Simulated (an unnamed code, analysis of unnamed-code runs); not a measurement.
**Charge state +2 of Mo_i (6-fold void) in Na2MoO4 (Fd-3m)**

Wanted: the geometry of Mo_i (6-fold void) at charge +2 in Na2MoO4 (Fd-3m), and the states that it brings. We take a cell of 56 host atoms with 1 Mo put in.

Calculated with the unnamed code; plane-wave PAW DFT, PBEsol; relaxation and single points of a defect supercell at fixed charge in a uniform background.

## (1) Starting point

The cell holds 57 atoms: 16 Na, 9 Mo and 32 O. Cell: a = 9.086 Å, b = 9.086 Å, c = 9.086 Å, α = 90.0°, β = 90.0°, γ = 90.0°. It derives from Na2MoO4 (space group Fd-3m). Nearest the centre at fractional (0.397, 0.625, 0.353): Mo57 at 0.00 Å, O36 at 1.98 Å, O54 at 1.98 Å, Mo20 at 1.99 Å, Mo22 at 1.99 Å, O49 at 2.19 Å, O26 at 2.19 Å, O30 at 2.37 Å. The cell carries charge +2.

Known beforehand: the electronic dielectric constant, 2.94, and the static one, 6.43, from a response run on this crystal (DFPT, PBEsol) at that run's own cell.

The cell's shortest repeat is 9.1 Å.

Spin is on, and the cell's moment is fixed at 2 μB.

## (2) Geometry, PBEsol

Each atom starts 0.05 Å or so off its site in a random direction: a symmetric start keeps its symmetry, and would miss off-centre moves and Jahn–Teller distortions. Forces are taken at the zone centre alone. The cell holds 2 electrons fewer than the neutral one, with a uniform background that keeps it neutral on the whole. The moment is locked at 2 μB to get this spin state; other moments, where tried, are runs of their own.

Input file qp2_M2.relax_smeared/input.yaml:

```yaml
crystal:
  lattice:
    - [9.08595436, 0.0, 0.0]
    - [0.0, 9.08595436, 0.0]
    - [0.0, 0.0, 9.08595436]
  atoms:
    - { symbol: Na, position: [0.125, 0.125, 0.125] }
    - { symbol: Na, position: [0.125, 0.625, 0.625] }
    - { symbol: Na, position: [0.625, 0.125, 0.625] }
    - { symbol: Na, position: [0.625, 0.625, 0.125] }
    - { symbol: Na, position: [0.125, 0.375, 0.375] }
    - { symbol: Na, position: [0.125, 0.875, 0.875] }
    - { symbol: Na, position: [0.625, 0.375, 0.875] }
    - { symbol: Na, position: [0.625, 0.875, 0.375] }
    - { symbol: Na, position: [0.375, 0.375, 0.125] }
    - { symbol: Na, position: [0.375, 0.875, 0.625] }
    - { symbol: Na, position: [0.875, 0.375, 0.625] }
    - { symbol: Na, position: [0.875, 0.875, 0.125] }
    - { symbol: Na, position: [0.375, 0.125, 0.375] }
    - { symbol: Na, position: [0.375, 0.625, 0.875] }
    - { symbol: Na, position: [0.875, 0.125, 0.875] }
    - { symbol: Na, position: [0.875, 0.625, 0.375] }
    - { symbol: Mo, position: [0.0, 0.0, 0.5] }
    - { symbol: Mo, position: [0.0, 0.5, 0.0] }
    - { symbol: Mo, position: [0.5, 0.0, 0.0] }
    - { symbol: Mo, position: [0.5, 0.5, 0.5] }
    - { symbol: Mo, position: [0.25, 0.25, 0.75] }
    - { symbol: Mo, position: [0.25, 0.75, 0.25] }
    - { symbol: Mo, position: [0.75, 0.25, 0.25] }
    - { symbol: Mo, position: [0.75, 0.75, 0.75] }
    - { symbol: O, position: [0.36275191, 0.36275191, 0.86275191] }
    - { symbol: O, position: [0.36275191, 0.86275191, 0.36275191] }
    - { symbol: O, position: [0.86275191, 0.36275191, 0.36275191] }
    - { symbol: O, position: [0.86275191, 0.86275191, 0.86275191] }
    - { symbol: O, position: [0.38724809, 0.11275191, 0.11275191] }
    - { symbol: O, position: [0.38724809, 0.61275191, 0.61275191] }
    - { symbol: O, position: [0.88724809, 0.11275191, 0.61275191] }
    - { symbol: O, position: [0.88724809, 0.61275191, 0.11275191] }
    - { symbol: O, position: [0.11275191, 0.11275191, 0.38724809] }
    - { symbol: O, position: [0.11275191, 0.61275191, 0.88724809] }
    - { symbol: O, position: [0.61275191, 0.11275191, 0.88724809] }
    - { symbol: O, position: [0.61275191, 0.61275191, 0.38724809] }
    - { symbol: O, position: [0.11275191, 0.38724809, 0.11275191] }
    - { symbol: O, position: [0.11275191, 0.88724809, 0.61275191] }
    - { symbol: O, position: [0.61275191, 0.38724809, 0.61275191] }
    - { symbol: O, position: [0.61275191, 0.88724809, 0.11275191] }
    - { symbol: O, position: [0.13724809, 0.13724809, 0.86275191] }
    - { symbol: O, position: [0.13724809, 0.63724809, 0.36275191] }
    - { symbol: O, position: [0.63724809, 0.13724809, 0.36275191] }
    - { symbol: O, position: [0.63724809, 0.63724809, 0.86275191] }
    - { symbol: O, position: [0.13724809, 0.36275191, 0.63724809] }
    - { symbol: O, position: [0.13724809, 0.86275191, 0.13724809] }
    - { symbol: O, position: [0.63724809, 0.36275191, 0.13724809] }
    - { symbol: O, position: [0.63724809, 0.86275191, 0.63724809] }
    - { symbol: O, position: [0.38724809, 0.38724809, 0.38724809] }
    - { symbol: O, position: [0.38724809, 0.88724809, 0.88724809] }
    - { symbol: O, position: [0.88724809, 0.38724809, 0.88724809] }
    - { symbol: O, position: [0.88724809, 0.88724809, 0.38724809] }
    - { symbol: O, position: [0.36275191, 0.13724809, 0.63724809] }
    - { symbol: O, position: [0.36275191, 0.63724809, 0.13724809] }
    - { symbol: O, position: [0.86275191, 0.13724809, 0.13724809] }
    - { symbol: O, position: [0.86275191, 0.63724809, 0.63724809] }
  supercell: [1, 1, 1]
  defects:
    - { interstitial: { symbol: Mo, position: [0.397476, 0.625, 0.352524] } }
total_charge: 2
basis:
  ecutwfc: 420
  xc_grid: 2
hamiltonian:
  xc: pbesol
  pseudopotentials: { kind: paw, paw: { folder: soft_1 }, xc_functional: pbe }
kpoints:
  mp_grid: { grid: [1, 1, 1] }
magnetization:
  spin_polarized: true
  initial_magnetization: 2
  spin_locking: { lock_magnetization: hard }
scf:
  occupations: { method: fermi_dirac, width: 0.01 }
  max_iter: 80
output:
  forces: true
  charged_corrections: { epsilon: 2.94, static_epsilon: 6.43 }
relax:
  f_tol: 0.01
  max_steps: 80
  random_displacement: { amplitude: 0.05, seed: 6601 }
checkpoint:
  write: "../qp2_M2.relax_smeared.run"
  compress: false
  write_wavefunctions: true
  write_every: 100000
```

Started as:

```console
> dft run input.yaml --threads 4 --pin off --max-ram 11304MiB --backend cpu --events-out ev --progress --plain --runs-dir out
```

Numbers of over 12 decimals in the logs are rounded to 6 here.

Log:

```text
[... repeated set-up lines and file paths are left out, and long positions are rounded to six places ...]
Engine: dft, aarch64-unknown-linux-gnu
Pseudopotentials: kind: paw
Pseudopotential: Na, paw, valence charge 9, recommended cutoff 420 eV (normal), soft_1/Na.paw
Pseudopotential: Mo, paw, valence charge 14, recommended cutoff 420 eV (normal), soft_1/Mo.paw
Pseudopotential: O, paw, valence charge 6, recommended cutoff 420 eV (normal), soft_1/O.paw
Functional definition: PBEsol
  exchange = pbesol_x
  correlation = pbesol_c
Crystal: 57 atoms, lattice volume = 750.087 Å³
Basis set: ecut = 420 eV, 14771 PW (Γ), exchange–correlation on 128×128×128 points (8 copies of the dense FFT grid, shifted against one another)
Bands: 288, of which v1, the nominal top of the filled ones, is band 230 counted from 1 (229 counted from 0)
Symmetry: 1 space group operations
k-points: 1
Non-local potential: Na, projectors of the file, l = 0: 3, l = 1: 2, l = 2: 1
Non-local potential: Mo, projectors of the file, l = 0: 3, l = 1: 2, l = 2: 2, l = 3: 1
Non-local potential: O, projectors of the file, l = 0: 2, l = 1: 2, l = 2: 1
PAW form: soft (Blöchl's): semilocal exchange-correlation on the pseudo side does not see the compensation charge
PAW frozen core: Na, regenerated for the run's functional, and the local potential with it (the file was generated under x = pbe(κ = 0.804, μ = 0.219515), c = pbe(β = 0.066725))
PAW frozen core: Mo, regenerated for the run's functional, and the local potential with it (the file was generated under x = pbe(κ = 0.804, μ = 0.219515), c = pbe(β = 0.066725))
PAW frozen core: O, regenerated for the run's functional, and the local potential with it (the file was generated under x = pbe(κ = 0.804, μ = 0.219515), c = pbe(β = 0.066725))
PAW one-centre angular grid: Na, 110 points (default); XC on 64 Gauss nodes
PAW one-centre angular grid: Mo, 590 points (default); XC on 64 Gauss nodes
PAW one-centre angular grid: O, 110 points (default); XC on 64 Gauss nodes
Initial density: superposition of atomic densities (chi_scale 0.1, normalization cell, long waves kept (reshape's long-wave potential 0.21 eV rms))
Starting moments: Σ|m| = 2 μB on 57 of 57 sites
Initial wavefunctions: pseudopotential atomic-orbital guess
Functional: x = pbesol(κ = 0.804, μ = 0.123457), c = pbesol(β = 0.046)
SCF iter   1: F=—  HF=-85650.262346 eV  |F-HF|=—  |Δ(HF+E_count)|=         —  Δρ=5.57e-2 (↑5.54e-2 ↓5.57e-2)  dr2=1.38e2  dr2_m=3.40e-1  M=2.000 μB ∫|m|=2.034 μB  β_m=0.30  ethr=3.10e-3  ⟨swp⟩=6.0  Hψ=2134  notcnv=0
preconditioner: auto → Resta (q_TF=auto, 2.515 Å⁻¹)  ε∞=4.6  [insulator: Δε(μ)=0.472 eV  Ē_g=11.580 eV  σ=0.010 eV  W_gap=1.00  n_scr=202 (ndim 8)  ℏωp=21.9 eV  f_vac=0.000  D(μ)=0.00/eV (n_scr^D=0)  ε∞_Penn≈4.6]
spin=Collinear: Resta preconditioning applied to the charge; magnetization (m = ρ↑ − ρ↓) channel mixes plain (no charge-response kernel on spin).
SCF iter   2: F=—  HF=-85658.161344 eV  |F-HF|=—  |Δ(HF+E_count)|=    7.90e0  Δρ=3.57e-2 (↑3.55e-2 ↓3.57e-2)  dr2=5.98e1  dr2_m=2.14e-1  M=2.000 μB ∫|m|=2.037 μB  β_m=0.56  ethr=3.10e-3  ⟨swp⟩=3.0  Hψ=1038  notcnv=0  defer=104
SCF iter   3: F=—  HF=-85673.179912 eV  |F-HF|=—  |Δ(HF+E_count)|=    1.50e1  Δρ=9.55e-3 (↑9.35e-3 ↓9.55e-3)  dr2=4.27e0  dr2_m=2.24e-2  M=2.000 μB ∫|m|=2.109 μB  β_m=0.78  ethr=3.10e-3  ⟨swp⟩=3.5  Hψ=1043  notcnv=0  defer=104
SCF iter   4: F=—  HF=-85672.423547 eV  |F-HF|=—  |Δ(HF+E_count)|=   7.56e-1  Δρ=3.51e-3 (↑3.51e-3 ↓3.43e-3)  dr2=4.63e-1  dr2_m=2.94e-3  M=2.000 μB ∫|m|=2.114 μB  β_m=0.77  ethr=9.28e-4  ⟨swp⟩=2.0  Hψ=850  notcnv=0  defer=104
SCF iter   5: F=—  HF=-85672.522086 eV  |F-HF|=—  |Δ(HF+E_count)|=   9.85e-2  Δρ=1.53e-3 (↑1.53e-3 ↓1.48e-3)  dr2=8.80e-2  dr2_m=7.65e-4  M=2.000 μB ∫|m|=2.121 μB  β_m=0.88  ethr=1.01e-4  ⟨swp⟩=2.5  Hψ=999  notcnv=0  defer=104
SCF iter   6: F=—  HF=-85672.531546 eV  |F-HF|=—  |Δ(HF+E_count)|=         —  Δρ=5.79e-4 (↑5.62e-4 ↓5.79e-4)  dr2=8.11e-3  dr2_m=1.27e-4  M=2.000 μB ∫|m|=2.129 μB  β_m=0.88  ethr=1.91e-5  ⟨swp⟩=2.0  Hψ=778  notcnv=0  defer=104
SCF iter   7: F=—  HF=-85672.537266 eV  |F-HF|=—  |Δ(HF+E_count)|=   5.72e-3  Δρ=1.75e-4 (↑1.75e-4 ↓1.70e-4)  dr2=6.57e-4  dr2_m=5.12e-6  M=2.000 μB ∫|m|=2.130 μB  β_m=0.86  ethr=1.76e-6  ⟨swp⟩=2.0  Hψ=848  notcnv=0  defer=104
SCF iter   8: F=—  HF=-85672.537464 eV  |F-HF|=—  |Δ(HF+E_count)|=   1.98e-4  Δρ=6.87e-5 (↑6.70e-5 ↓6.87e-5)  dr2=1.44e-4  dr2_m=1.08e-6  M=2.000 μB ∫|m|=2.130 μB  β_m=0.93  ethr=1.43e-7  ⟨swp⟩=2.0  Hψ=930  notcnv=0  defer=104
SCF iter   9: F=—  HF=-85672.537537 eV  |F-HF|=—  |Δ(HF+E_count)|=   7.29e-5  Δρ=2.86e-5 (↑2.72e-5 ↓2.86e-5)  dr2=2.86e-5  dr2_m=3.87e-7  M=2.000 μB ∫|m|=2.130 μB  β_m=0.91  ethr=3.13e-8  ⟨swp⟩=2.0  Hψ=802  notcnv=0  defer=104
SCF iter  10: F=—  HF=-85672.537550 eV  |F-HF|=—  |Δ(HF+E_count)|=   1.25e-5  Δρ=7.33e-6 (↑7.33e-6 ↓7.06e-6)  dr2=3.16e-6  dr2_m=2.18e-8  M=2.000 μB ∫|m|=2.130 μB  β_m=0.95  ethr=6.22e-9  ⟨swp⟩=2.0  Hψ=836  notcnv=0  defer=104
SCF iter  11: F=-85672.537549 eV  HF=-85672.537551 eV  |F-HF|=1.53e-6  |Δ(HF+E_count)|=   1.15e-6  Δρ=7.12e-6 (↑6.38e-6 ↓7.12e-6)  dr2=1.88e-6  dr2_m=4.84e-9  M=2.000 μB ∫|m|=2.130 μB  ethr=5.43e-10  ⟨swp⟩=2.0  Hψ=1547  notcnv=0
SCF 1 converged in 11 iterations: F = -85672.537549 eV  dr2 = 1.88e-6
  greatest PAW one-centre occupation: 1.005 electrons in one spin orbital (limit 2), on the Mo atom at site 56 (counted from 0), in its partial waves of l = 1
relax step   1: F+E_penalty+E_count = -85672.53754927 eV  Δ(F+E_penalty+E_count) = +0.000e0 eV  max|allowed force component| = 1.706e1 eV/Å  Δτ_max = 0.0000 Å  (11 SCF iters, dr2 threshold 2.50e-6 eV, accepted)
[... the SCF cycles and remarks between the steps are left out from here to the last step ...]
relax step   2: F+E_penalty+E_count = -85678.11327014 eV  Δ(F+E_penalty+E_count) = -5.576e0 eV  max|allowed force component| = 4.319e0 eV/Å  Δτ_max = 0.1946 Å  (7 SCF iters, dr2 threshold 1.00e-4 eV, accepted)
relax step   3: F+E_penalty+E_count = -85681.12219244 eV  Δ(F+E_penalty+E_count) = -3.009e0 eV  max|allowed force component| = 1.158e0 eV/Å  Δτ_max = 0.1967 Å  (7 SCF iters, dr2 threshold 1.00e-4 eV, accepted)
relax step   4: F+E_penalty+E_count = -85682.27290835 eV  Δ(F+E_penalty+E_count) = -1.151e0 eV  max|allowed force component| = 7.324e-1 eV/Å  Δτ_max = 0.2000 Å  (6 SCF iters, dr2 threshold 8.61e-5 eV, accepted)
relax step   5: F+E_penalty+E_count = -85682.23237902 eV  Δ(F+E_penalty+E_count) = +4.053e-2 eV  max|allowed force component| = 9.753e-1 eV/Å  Δτ_max = 0.2000 Å  (8 SCF iters, dr2 threshold 3.86e-5 eV, rejected (line search))
[...]
relax step  21: F+E_penalty+E_count = -85684.58922308 eV  Δ(F+E_penalty+E_count) = +1.764e-2 eV  max|allowed force component| = 4.504e-1 eV/Å  Δτ_max = 0.2000 Å  (7 SCF iters, dr2 threshold 2.34e-5 eV, rejected (line search))
relax step  22: F+E_penalty+E_count = -85684.64487321 eV  Δ(F+E_penalty+E_count) = -3.801e-2 eV  max|allowed force component| = 2.660e-1 eV/Å  Δτ_max = 0.0987 Å  (9 SCF iters, accepted)
relax step  23: F+E_penalty+E_count = -85684.54657635 eV  Δ(F+E_penalty+E_count) = +9.830e-2 eV  max|allowed force component| = 1.022e0 eV/Å  Δτ_max = 0.0908 Å  (7 SCF iters, dr2 threshold 2.19e-5 eV, rejected (line search))
relax step  24: F+E_penalty+E_count = -85684.65133475 eV  Δ(F+E_penalty+E_count) = -6.462e-3 eV  max|allowed force component| = 7.292e-2 eV/Å  Δτ_max = 0.0452 Å  (10 SCF iters, accepted)
relax step  25: F+E_penalty+E_count = -85684.65038832 eV  Δ(F+E_penalty+E_count) = +9.464e-4 eV  max|allowed force component| = 7.087e-2 eV/Å  Δτ_max = 0.0260 Å  (7 SCF iters, dr2 threshold 4.00e-7 eV, rejected (line search))
relax step  26: F+E_penalty+E_count = -85684.65247006 eV  Δ(F+E_penalty+E_count) = -1.135e-3 eV  max|allowed force component| = 1.494e-2 eV/Å  Δτ_max = 0.0126 Å  (7 SCF iters, accepted)
SCF iter   1: F=—  HF=-85684.650745 eV  |F-HF|=—  |Δ(HF+E_count)|=         —  Δρ=1.15e-4 (↑1.07e-4 ↓1.15e-4)  dr2=2.06e-4  dr2_m=3.12e-6  M=2.000 μB ∫|m|=2.174 μB  β_m=0.65  ethr=4.16e-7  ⟨swp⟩=4.0  Hψ=1246  notcnv=0  defer=104
SCF iter   2: F=—  HF=-85684.652558 eV  |F-HF|=—  |Δ(HF+E_count)|=   1.81e-3  Δρ=4.76e-5 (↑4.48e-5 ↓4.76e-5)  dr2=4.01e-5  dr2_m=5.25e-7  M=2.000 μB ∫|m|=2.174 μB  β_m=0.65  ethr=4.48e-8  ⟨swp⟩=2.0  Hψ=684  notcnv=0  defer=104
SCF iter   3: F=—  HF=-85684.652545 eV  |F-HF|=—  |Δ(HF+E_count)|=   1.26e-5  Δρ=6.63e-6 (↑6.63e-6 ↓6.39e-6)  dr2=1.38e-6  dr2_m=7.37e-9  M=2.000 μB ∫|m|=2.174 μB  β_m=0.69  ethr=8.72e-9  ⟨swp⟩=2.0  Hψ=1014  notcnv=0  defer=104
SCF iter   4: F=—  HF=-85684.652546 eV  |F-HF|=—  |Δ(HF+E_count)|=   1.62e-7  Δρ=3.13e-6 (↑3.09e-6 ↓3.13e-6)  dr2=2.97e-7  dr2_m=1.09e-9  M=2.000 μB ∫|m|=2.174 μB  β_m=0.84  ethr=3.00e-10  ⟨swp⟩=2.0  Hψ=924  notcnv=0  defer=104
SCF iter   5: F=—  HF=-85684.652546 eV  |F-HF|=—  |Δ(HF+E_count)|=   1.36e-7  Δρ=7.11e-7 (↑7.11e-7 ↓6.93e-7)  dr2=1.35e-8  dr2_m=5.34e-11  M=2.000 μB ∫|m|=2.174 μB  β_m=0.92  ethr=6.46e-11  ⟨swp⟩=2.0  Hψ=1014  notcnv=0  defer=104
SCF iter   6: F=-85684.652546 eV  HF=-85684.652546 eV  |F-HF|=1.30e-8  |Δ(HF+E_count)|=   1.27e-8  Δρ=5.97e-7 (↑5.97e-7 ↓5.81e-7)  dr2=1.52e-8  dr2_m=2.13e-11  M=2.000 μB ∫|m|=2.174 μB  ethr=2.94e-12  ⟨swp⟩=1.0  Hψ=1508  notcnv=0
SCF 27 converged in 6 iterations: F = -85684.652546 eV  dr2 = 1.52e-8
relax step  27: F+E_penalty+E_count = -85684.65254577 eV  Δ(F+E_penalty+E_count) = -7.571e-5 eV  max|allowed force component| = 7.501e-3 eV/Å  Δτ_max = 0.0034 Å  (6 SCF iters, accepted)
NSCF: frozen V_eff on 1 k-points
the band table was solved once a step of the walk had ended and its energy, with any forces and stress, was formed, with the checks that follow a solve (2076 applications of the Hamiltonian). They found nothing against the state; [...]
SCF converged after 6 iterations
Stability checked in part: among states of this total moment the steps that led to this state did not find it unstable. No probe was made; neither looks for a lower state of another moment (fixed_total_moment; see scf.lower_state_search)
Magnetization: 2.0000 μB (231.0000 up, 229.0000 down)
Absolute magnetization: 2.1855 μB (∫|ρ↑−ρ↓|, with the PAW one-centre terms)
Spin contamination: 0.0059 ħ² per cell (⟨S²⟩ above its minimum at these occupations)
Per-site moments (μB) at R_I (Å): [(-2.3926514752936074e-5, 0.936912), (5.157013057195622e-5, 0.954282), (8.428818134608144e-5, 0.956812), [... 54 left out ...]
Free energy (F): -85684.652546 eV
Harris-Foulkes:  -85684.652546 eV  (|F-HF|=1.30e-8)
Internal energy: -85684.652546 eV  (E = F + TS)
E sigma→0 (E₀):  -85684.652546 eV
Fermi energy:    7.538290 (↑ 7.767379, ↓ 6.980660) eV
--- Per-component energies (eV) ---
  E_band       = -5617.757659
  E_kinetic    = 10959.337501
  E_local      = -45373.364193  (includes V_loc(G=0)·N_el)
  E_nonlocal   = 7470.643061
  E_hartree    = 15643.616337
  E_xc         = -4398.697685
  E_vxc        = -5596.898454  (∫ρ·V_xc dr)
  E_paw        = -37923.686901  (= ΣΔE_a)
  E_vpaw       = -4364.736119  (= ΣTr[D̂ρ^β])
  E_aug_tail   = 0.025619  (compensation charges beyond the density's cutoff)
  E_ewald      = -32066.414299
  E_core_change = 3.888014  (= ΣΔE_core)
  E_smearing   = -0.000000  (= −TS)
  E_closure    = -0.000000  (closes the sum)
  E_deformation_potential = 28.985086  (in the stress; not in F)
  Σ components = -85684.652546   (vs F -85684.652546, Δ=0.00e0)
--- Forces (eV/Å), atoms counted from 1 ---
  atom   1  Na    -0.00017994     0.00040550    -0.00014061
  atom   2  Na     0.00030666     0.00015684     0.00146982
  [... 1 atom left out ...]
  atom   4  Na     0.00139154    -0.00040477    -0.00149687
  [... 15 atoms left out ...]
  atom  20  Mo    -0.00001352    -0.00226240    -0.00081981
  [... 1 atom left out ...]
  atom  22  Mo    -0.00497074     0.00276872    -0.00152282
  [... 3 atoms left out ...]
  atom  26  O      0.00269014     0.00267004     0.00014978
  [... 3 atoms left out ...]
  atom  30  O     -0.00424116     0.00335694    -0.00056100
  [... 5 atoms left out ...]
  atom  36  O      0.00287196    -0.00175057     0.00478652
  [... 5 atoms left out ...]
  atom  42  O      0.00291762    -0.00190218    -0.00066058
  [... 6 atoms left out ...]
  atom  49  O     -0.00034925     0.00032158     0.00134273
  [... 4 atoms left out ...]
  atom  54  O      0.00077174     0.00023993    -0.00237753
  [... 2 atoms left out ...]
  atom  57  Mo    -0.00543570    -0.00202881     0.00382497
  max |Σ_I F_I| component: 1.13e-4 eV/Å
--- Charged-cell corrections in eV (Makov–Payne, q = +2.000 e, ε = 6.430) ---
  F (periodic)     = -85684.652546  (uncorrected; the corrections below are reported, never added to it)
  E_corr1          = +1.398637  (monopole, q²α_M/2εL)
  F Makov-Payne    = -85683.253908  (F + E_corr1; no measured alignment; for a localised charge, not one spread in a band: unchecked)
  no potential alignment in this run, which stands beside a crystal: run the host's input off dft write-host-input, and read the two finished runs by dft place-levels (neither reads a slab, a wire or a sheet, whose cell leaves a vacuum)
--- Band table (eV) ---
  k-point 0 ↑: bands = ["-56.0009", "-55.5599", "-55.4953", "-55.4107", [... 280 left out ...] "14.4823", "14.5734", "14.6622", "14.6777"]
  k-point 0 ↓: bands = ["-55.9594", "-55.5045", "-55.4104", "-55.3937", [... 280 left out ...] "14.5086", "14.6213", "14.6920", "14.7190"]
--- Relaxed structure (27 steps of the walk, 23 accepted, 0 SCFs on fresh bases) ---
  F+E_penalty+E_count = -85684.65254577 eV   max|allowed force component| = 7.501e-3 eV/Å
  atoms:
    - { symbol: Na, position: [0.122016, 0.141977, 0.104675] }
    - { symbol: Na, position: [0.119455, 0.613613, 0.637151] }
    [... 1 atom left out ...]
    - { symbol: Na, position: [0.652386, 0.617437, 0.099931] }
    [... 15 atoms left out ...]
    - { symbol: Mo, position: [0.500066, 0.502125, 0.544958] }
    [... 1 atom left out ...]
    - { symbol: Mo, position: [0.178715, 0.850621, 0.295526] }
    [... 3 atoms left out ...]
    - { symbol: O, position: [0.380380, 0.854720, 0.360013] }
    [... 3 atoms left out ...]
    - { symbol: O, position: [0.378644, 0.624132, 0.634030] }
    [... 5 atoms left out ...]
    - { symbol: O, position: [0.572163, 0.628109, 0.390260] }
    [... 5 atoms left out ...]
    - { symbol: O, position: [0.158520, 0.647974, 0.356879] }
    [... 6 atoms left out ...]
    - { symbol: O, position: [0.372708, 0.437329, 0.387295] }
    [... 4 atoms left out ...]
    - { symbol: O, position: [0.399622, 0.608068, 0.122687] }
    [... 2 atoms left out ...]
    - { symbol: Mo, position: [0.368159, 0.643644, 0.305182] }
```

Wall time 5.2 min (4 threads of Arm Neoverse V1, shared host); peak memory 1.6 GiB; 20 min of CPU time.

Relaxation path (22 of 27):

```tsv
step	energy less that of the first step (eV)	largest force component (eV/Å)
1	0.0000	17.0565
2	-5.5757	4.3190
3	-8.5846	1.1585
5	-9.6948	0.9753
6	-10.0264	0.1867
7	-10.0533	0.3178
8	-10.0812	0.7829
10	-10.3010	1.1535
11	-10.4524	0.8449
12	-10.5747	0.5107
13	-10.7015	0.7449
15	-11.0163	0.9409
16	-11.2540	0.8890
17	-11.5316	0.8400
18	-11.7222	0.9051
20	-12.0693	0.2776
21	-12.0517	0.4504
22	-12.1073	0.2660
23	-12.0090	1.0218
25	-12.1128	0.0709
26	-12.1149	0.0149
27	-12.1150	0.0075
```

Relaxation steps 5, 21, 23, 25 were tried and not accepted.

The atoms that moved most (Å, from the sites as typed, ahead of the random displacement, the mean shift of all atoms taken out):

```tsv
atom	dx	dy	dz	length
Mo22	-0.653	0.911	0.412	1.194
O33	0.267	-0.481	-0.057	0.553
Mo57	-0.272	0.166	-0.432	0.537
O49	-0.137	0.452	-0.001	0.472
O54	0.330	-0.268	-0.134	0.446
Mo20	-0.005	0.016	0.407	0.407
O36	-0.374	0.137	0.026	0.399
Na4	0.243	-0.072	-0.229	0.342
```

The largest force component ends at 0.0075 eV/Å, within the tolerance of 0.01 eV/Å. The energy fell by 12.11 eV, counted from the randomly displaced start.

Neighbours of Mo57 at the end:

```tsv
atom	distance (Å)
O54	1.713
O42	1.962
O26	1.985
O36	2.013
O49	2.018
Mo22	2.551
Mo20	2.799
O30	2.995
```

[end of part 1 of 2]

[Logs are printed without paths, hosts, clocks, repeated set-up lines and the standing remarks that a program may print on its own settings, such as how far it seeks lower states.]

[Hosts, paths, dates, database ids (printed as entryN), source tags and the programs' standing remarks are cut or masked in the printed files.]

[A defect's name tells the site on which it was built; relaxed atoms can leave that site.]

[For some hosts the program warned that the k-mesh of the response run may be too coarse for force constants and the static dielectric constant; such warnings are not shown here.]
